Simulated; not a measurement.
# V_Zr in ZrO2 (P2_1/c), charge −2

Wanted: the geometry of V_Zr at charge −2 in ZrO2 (P2_1/c), and the states that it brings. We take a cell of 96 host atoms with 1 Zr taken out.

Method: plane-wave PAW DFT, r2SCAN; relaxation and single points of a defect supercell at fixed charge in a uniform background.

## 1. The starting structure

The cell holds 95 atoms: 31 Zr and 64 O. Its edges and angles: a = 10.304 Å, b = 10.454 Å, c = 10.658 Å, α = 90.0°, β = 99.4°, γ = 90.0°. It derives from ZrO2 (space group P2_1/c). Nearest the centre at fractional (0.638, 0.521, 0.605): O89 at 2.05 Å, O24 at 2.07 Å, O68 at 2.15 Å, O77 at 2.16 Å, O90 at 2.17 Å, O92 at 2.26 Å, O58 at 2.27 Å, Zr1 at 3.35 Å. The cell carries charge −2.

The host's dielectric constants go in as inputs: principal values (4.99, 5.46, 5.48) for the electrons alone, principal values (17.55, 22.75, 24.92) with the ions, computed on the host (DFPT, PBEsol, on the r2SCAN cell), and a cell off the functional's own equilibrium shifts the ionic part.

The cell's shortest repeat is 10.3 Å.

## 2. Relaxing the atoms, r2SCAN

Each atom starts 0.05 Å or so off its site in a random direction. Forces are taken at one point at (¼, ¼, ¼). The cell holds 2 electrons more than the neutral one, with a uniform background that keeps it neutral on the whole.

qm2.relax/input.yaml

```yaml
crystal:
  lattice:
    - [10.30448695, 0.0, 0.0035282]
    - [0.0, 10.45403707, 0.0]
    - [-1.74354139, 0.0, 10.51483533]
  atoms:
    - { symbol: Zr, position: [0.36192815, 0.47894413, 0.39512011] }
    - { symbol: Zr, position: [0.36192815, 0.27105587, 0.14512011] }
[... 7 atom lines left out ...]
    - { symbol: O, position: [0.22480158, 0.37131398, 0.48895344] }
    - { symbol: O, position: [0.46539761, 0.33315555, 0.32798759] }
[... 1 atom line left out ...]
    - { symbol: Zr, position: [0.36192815, 0.47894413, 0.89512011] }
    - { symbol: Zr, position: [0.36192815, 0.27105587, 0.64512011] }
[... 5 atom lines left out ...]
    - { symbol: O, position: [0.22480158, 0.37868602, 0.73895344] }
[... 2 atom lines left out ...]
    - { symbol: O, position: [0.46539761, 0.33315555, 0.82798759] }
    - { symbol: O, position: [0.46539761, 0.41684445, 0.57798759] }
[... 4 atom lines left out ...]
    - { symbol: O, position: [0.03460239, 0.58315555, 0.42201241] }
[... 3 atom lines left out ...]
    - { symbol: O, position: [0.27519842, 0.62131398, 0.26104656] }
[... 1 atom line left out ...]
    - { symbol: O, position: [0.46539761, 0.83315555, 0.32798759] }
[... 2 atom lines left out ...]
    - { symbol: Zr, position: [0.36192815, 0.77105587, 0.64512011] }
[... 2 atom lines left out ...]
    - { symbol: O, position: [0.03460239, 0.58315555, 0.92201241] }
    - { symbol: O, position: [0.03460239, 0.66684445, 0.67201241] }
    - { symbol: O, position: [0.27519842, 0.62868602, 0.51104656] }
[... 1 atom line left out ...]
    - { symbol: O, position: [0.27519842, 0.62131398, 0.76104656] }
[... 1 atom line left out ...]
    - { symbol: O, position: [0.46539761, 0.83315555, 0.82798759] }
    - { symbol: O, position: [0.46539761, 0.91684445, 0.57798759] }
    - { symbol: Zr, position: [0.86192815, 0.47894413, 0.39512011] }
[... 1 atom line left out ...]
    - { symbol: Zr, position: [0.63807185, 0.22894413, 0.35487989] }
[... 4 atom lines left out ...]
    - { symbol: O, position: [0.72480158, 0.37868602, 0.23895344] }
[... 1 atom line left out ...]
    - { symbol: O, position: [0.72480158, 0.37131398, 0.48895344] }
[... 2 atom lines left out ...]
    - { symbol: Zr, position: [0.86192815, 0.47894413, 0.89512011] }
    - { symbol: Zr, position: [0.86192815, 0.27105587, 0.64512011] }
    - { symbol: Zr, position: [0.63807185, 0.22894413, 0.85487989] }
[... 2 atom lines left out ...]
    - { symbol: O, position: [0.53460239, 0.16684445, 0.67201241] }
    - { symbol: O, position: [0.77519842, 0.12868602, 0.51104656] }
    - { symbol: O, position: [0.72480158, 0.37868602, 0.73895344] }
    - { symbol: O, position: [0.77519842, 0.12131398, 0.76104656] }
    - { symbol: O, position: [0.72480158, 0.37131398, 0.98895344] }
    - { symbol: O, position: [0.96539761, 0.33315555, 0.82798759] }
    - { symbol: O, position: [0.96539761, 0.41684445, 0.57798759] }
[... 2 atom lines left out ...]
    - { symbol: Zr, position: [0.63807185, 0.72894413, 0.35487989] }
[... 1 atom line left out ...]
    - { symbol: O, position: [0.53460239, 0.58315555, 0.42201241] }
    - { symbol: O, position: [0.53460239, 0.66684445, 0.17201241] }
    - { symbol: O, position: [0.77519842, 0.62868602, 0.01104656] }
[... 1 atom line left out ...]
    - { symbol: O, position: [0.77519842, 0.62131398, 0.26104656] }
    - { symbol: O, position: [0.72480158, 0.87131398, 0.48895344] }
[... 3 atom lines left out ...]
    - { symbol: Zr, position: [0.86192815, 0.77105587, 0.64512011] }
    - { symbol: Zr, position: [0.63807185, 0.72894413, 0.85487989] }
    - { symbol: O, position: [0.53460239, 0.58315555, 0.92201241] }
    - { symbol: O, position: [0.53460239, 0.66684445, 0.67201241] }
    - { symbol: O, position: [0.77519842, 0.62868602, 0.51104656] }
    - { symbol: O, position: [0.72480158, 0.87868602, 0.73895344] }
    - { symbol: O, position: [0.77519842, 0.62131398, 0.76104656] }
[... 2 atom lines left out ...]
    - { symbol: O, position: [0.96539761, 0.91684445, 0.57798759] }
  host:
    repeats: [2, 2, 2]
    atoms:
      - { symbol: Zr, position: [0.72385629, 0.95788826, 0.79024022] }
      - { symbol: Zr, position: [0.72385629, 0.54211174, 0.29024022] }
      # ... 10 more atoms of the perfect host
total_charge: -2
basis:
  ecutwfc: 500
  xc_grid: 2
hamiltonian:
  xc: r2scan
  pseudopotentials: { kind: paw, paw: { folder: soft_1 } }
kpoints:
  mp_grid: { grid: [1, 1, 1], shift: [0.25, 0.25, 0.25] }
scf:
  occupations: { method: fixed }
  max_iter: 60
output:
  forces: true
  charged_corrections:
    epsilon: [[5.41, 0.0, 0.17], [0.0, 5.46, 0.0], [0.17, 0.0, 5.06]]
    static_epsilon: [[24.57, 0.0, 1.56], [0.0, 22.75, 0.0], [1.56, 0.0, 17.9]]
    defect_position: [0.638072, 0.521056, 0.60488]
relax:
  f_tol: 0.02
  max_steps: 80
  random_displacement: { amplitude: 0.05, seed: 8815 }
checkpoint:
  write: "../qm2.relax.run"
  compress: false
  write_wavefunctions: true
  write_every: 100000
```

The run is started by

```console
$ dft run input.yaml --threads 32 --pin off --max-ram 56524MiB --backend cuda --events-out ev --progress --plain --runs-dir out --max-vram 78GiB
```

The log of the run:

```text
Engine: dft, aarch64-unknown-linux-gnu
[...]
Pseudopotential: Zr, paw, valence charge 12, recommended cutoff 500 eV (meta_gga), soft_1/Zr.paw
Pseudopotential: O, paw, valence charge 6, recommended cutoff 500 eV (meta_gga), soft_1/O.paw
Functional definition: r2SCAN
[...]
Crystal: 95 atoms, lattice volume = 1132.759 Å³
Basis set: ecut = 500 eV, 28759 PW (Γ), exchange–correlation on 160×160×160 points (8 copies of the dense FFT grid, shifted against one another)
Bands: 474, of which v1, the nominal top of the filled ones, is band 379 counted from 1 (378 counted from 0)
[...]
k-points: 1
[...]
Functional: x = r2scan, c = r2scan; τ floored in thin density (d = 2e-4 eV/Å³)
[...]
SCF iter   2: F=—  HF=-166587.038233 eV  |F-HF|=—  |Δ(HF+E_count)|=    2.73e0  Δρ=4.83e-2  dr2=2.59e1  dr2_τ=2.32e0  ethr=3.10e-3  ⟨swp⟩=3.0  Hψ=765  notcnv=0  defer=91
[...]
SCF iter  46: F=-166587.589279 eV  HF=-166587.589280 eV  |F-HF|=8.66e-7  |Δ(HF+E_count)|=   3.52e-8  Δρ=8.16e-6  dr2=9.93e-7  dr2_τ=1.42e-8  ethr=1.32e-9  ⟨swp⟩=2.0  Hψ=862  notcnv=0
SCF 1 converged in 46 iterations: F = -166587.589279 eV  dr2 = 9.93e-7
[...]
relax step   1: F+E_penalty+E_count = -166587.58927864 eV  Δ(F+E_penalty+E_count) = +0.000e0 eV  max|allowed force component| = 3.080e0 eV/Å  Δτ_max = 0.0000 Å  (46 SCF iters, dr2 threshold 1.00e-5 eV [...]
[...]
relax step   3: F+E_penalty+E_count = -166591.16109704 eV  Δ(F+E_penalty+E_count) = -4.718e-1 eV  max|allowed force component| = 2.914e-1 eV/Å  Δτ_max = 0.2000 Å  (19 SCF iters, dr2 threshold 3.30e-5  [...]
[...]
SCF 10 converged in 16 iterations: F = -166591.273085 eV  dr2 = 8.10e-7
[...]
SCF 14 converged in 17 iterations: F = -166591.274414 eV  dr2 = 5.89e-8
[...]
SCF 15 converged in 5 iterations: F = -166591.274414 eV  dr2 = 6.15e-8
[...]
```

Run time: 20 s. Hardware: 1 × NVIDIA GB200 with 32 threads of Arm Neoverse V2, shared host; peak memory 2.1 GiB.

Relaxation path:

| step | energy less that of the first step (eV) | largest force component (eV/Å) |
| --- | --- | --- |
| 1 | 0.0000 | 3.0797 |
| 3 | -3.5718 | 0.2914 |
| 5 | -3.6660 | 0.1833 |
| 7 | -3.6803 | 0.0704 |
| 9 | -3.6825 | 0.0577 |
| 11 | -3.6842 | 0.0276 |
| 13 | -3.6849 | 0.0134 |
| 14 | -3.6851 | 0.0112 |

The atoms that moved most (Å, from the sites as typed, ahead of the random displacement, the mean shift of all atoms taken out):

```csv
atom,dx,dy,dz,length
O77,0.078,-0.082,-0.365,0.382
O24,-0.310,0.130,0.040,0.339
O90,0.175,0.108,-0.152,0.256
O92,0.144,0.107,0.118,0.215
O68,0.075,-0.111,0.145,0.197
O58,0.118,-0.133,-0.047,0.184
O89,0.002,0.127,-0.036,0.132
Zr86,-0.063,-0.101,-0.018,0.120
```

The largest force component ends at 0.0112 eV/Å, within the tolerance of 0.02 eV/Å. The energy fell by 3.69 eV, counted from the randomly displaced start.

The atoms nearest to the centre after the run:

```
atom  distance (Å)
 O89         2.137
 O24         2.268
 O68         2.342
 O90         2.432
 O58         2.443
 O77         2.458
 O92         2.464
 Zr1         3.273
```

## 3. Levels and charges at this geometry

The relaxed structure is kept and the sampling changed to a 2×2×2 shifted mesh. This run also reports how far each state near the gap is spread.

The sampling is now a 2×2×2 shifted mesh.

qm2.point/input.yaml

```yaml
crystal:
  checkpoint: "../qm2.relax.run"
  host: checkpoint
total_charge: -2
basis:
  ecutwfc: 500
  xc_grid: 2
hamiltonian:
  xc: r2scan
  pseudopotentials: { kind: paw, paw: { folder: soft_1 } }
kpoints:
  mp_grid: { grid: [2, 2, 2], shift: [0.5, 0.5, 0.5] }
scf:
  occupations: { method: fermi_dirac, width: 0.01 }
  max_iter: 60
output:
  forces: true
  eigenvalues: true
  charged_corrections:
    epsilon: [[5.41, 0.0, 0.17], [0.0, 5.46, 0.0], [0.17, 0.0, 5.06]]
    static_epsilon: [[24.57, 0.0, 1.56], [0.0, 22.75, 0.0], [1.56, 0.0, 17.9]]
    defect_position: [0.638072, 0.521056, 0.60488]
  eigenstates: { localisation: true }
  populations: true
checkpoint:
  read: "../qm2.relax.run"
  write: "../qm2.point.run"
  compress: false
  write_wavefunctions: false
  write_every: 100000
```

The log of the run:

```text
crystal.checkpoint: the structure is that of <dir>, a `relax` run, at its step 14: its result, under r2scan at a charge of -2 e; 95 atoms read, 0 with a starting moment; crystal.structure_sha256 for t [...]
[...]
Crystal: 95 atoms, lattice volume = 1132.759 Å³
Basis set: ecut = 500 eV, 28759 PW (Γ), exchange–correlation on 160×160×160 points (8 copies of the dense FFT grid, shifted against one another)
Bands: 474, of which v1, the nominal top of the filled ones, is band 379 counted from 1 (378 counted from 0)
[...]
SCF iter   2: F=—  HF=-166591.277053 eV  |F-HF|=—  |Δ(HF+E_count)|=   6.80e-3  Δρ=1.18e-3  dr2=1.99e-2  dr2_τ=2.16e-3  ethr=2.66e-5  ⟨swp⟩=1.0  Hψ=1896  notcnv=0
[...]
SCF iter  13: F=—  HF=-166591.275201 eV  |F-HF|=—  |Δ(HF+E_count)|=   6.41e-8  Δρ=4.61e-6  dr2=3.11e-7  dr2_τ=1.31e-8  ethr=1.06e-10  ⟨swp⟩=2.0  Hψ=2581  notcnv=0
SCF iter  14: F=—  HF=-166591.275201 eV  |F-HF|=—  |Δ(HF+E_count)|=   3.41e-8  Δρ=2.81e-6  dr2=1.14e-7  dr2_τ=3.72e-9  ethr=4.11e-11  ⟨swp⟩=2.0  Hψ=2576  notcnv=0
[...]
SCF 1 converged in 15 iterations: F = -166591.275201 eV  dr2 = 5.34e-8
[...]
SCF converged after 15 iterations
[...]
--- Löwdin populations: 95 sites ---
[...]
spilling = 0.004209 (of n_electrons = 758.000000)
[...]
```

Run time: 6.2 s. Hardware: 1 × NVIDIA GB200 with 32 threads; peak memory 3.1 GiB.

Reading the cycles: dr2 is the Hartree energy of the density residual (eV), the measure of convergence; HF is the Harris–Foulkes estimate of the energy, which meets the free energy F at convergence.

Under r2SCAN at a 2×2×2 shifted mesh the largest force component on this structure is 0.12 eV/Å, so it isn't at rest in these settings.

From eigenstates.tsv, first k-point; energies on the run's zero. The participation number counts the atoms that a state is spread over, of 95; bands count from 0.

```csv
spin,band,energy (eV),occupation,participation,largest share on,share
both,373,9.323,2.00,27.5,O77,0.12
both,374,9.368,2.00,23.0,O68,0.12
both,375,9.402,2.00,15.9,O89,0.20
both,376,9.463,2.00,24.6,O92,0.08
both,377,9.492,2.00,28.7,O92,0.09
both,378,9.559,1.92,24.6,O24,0.10
both,379,9.617,0.14,12.6,O24,0.18
both,380,13.925,0.00,47.5,Zr52,0.05
both,381,14.036,0.00,50.8,Zr73,0.06
both,382,14.137,0.00,49.6,Zr4,0.06
both,383,14.210,0.00,46.4,Zr2,0.05
```

From the caveats of place-levels on the r2SCAN run of this state at a 2×2×2 shifted mesh, each cut to its opening words:

- charge −2: it parts from the run at its places by a charge that spreads by about 3.6 Å along one vector (1.8 Å or more is wide), by its potential at epsilon [[5.41, 0, [...]
- charge −2: its displacements don't fall off away from the defect: farther atoms stand 0.021 Å off the host's places

## 4. Summary of results

- charge: −2
- total moment: none, the run has no spin polarisation
- energy over the lowest state of this charge, uncorrected: 0.71 eV
- energy gained in the first finished relaxation of this state as set up: 3.69 eV, from the randomly displaced start
- largest displacement from the ideal sites: 0.38 Å
- atoms nearest to the centre: O 2.14, O 2.27, O 2.34, O 2.43, O 2.44, O 2.46, O 2.46 Å
- correction by place-levels, image charge and alignment (r2SCAN): 1.14 eV
- states at the filling edge: filled in part

At charge −2 the cell relaxes by 3.69 eV from its start (a figure that depends in part on that start) in its first finished relaxation; after the last one (r2SCAN) atoms stand up to 0.38 Å from the ideal sites. place-levels (r2SCAN) holds charge −2 at 2 μB (lowest) and 0 μB (0.76 eV over the lowest), and puts (−1/−2) at 0.56 eV and (−2/−3) at 0.62 eV above the valence top, with a gap of 4.16 eV. Another run of this charge, with another spin or start, lies 0.71 eV lower under r2SCAN at a 2×2×2 shifted mesh, so this is not the ground state. The energy fell by 3.685 eV from the randomly displaced start; against the sites as typed, O77 ends farthest off, by 0.38 Å, once the mean shift is taken out. Under r2SCAN at a 2×2×2 shifted mesh, some levels at the filling edge are filled in part, under a smearing of 0.01 eV. Limits: r2SCAN makes the gap too small and tends to spread out bound carriers; force components of up to 0.12 eV/Å remain in a run at the final settings.

[Logs are printed without paths, hosts, clocks, repeated set-up lines and the standing remarks that a program may print on its own settings, such as how far it seeks lower states.]

[Hosts, paths, dates, database ids (printed as entryN), source tags and the programs' standing remarks are cut or masked in the printed files.]

[A defect's name tells the site on which it was built; relaxed atoms can leave that site.]

[For some hosts the program warned that the k-mesh of the response run may be too coarse for force constants and the static dielectric constant; such warnings are not shown here.]
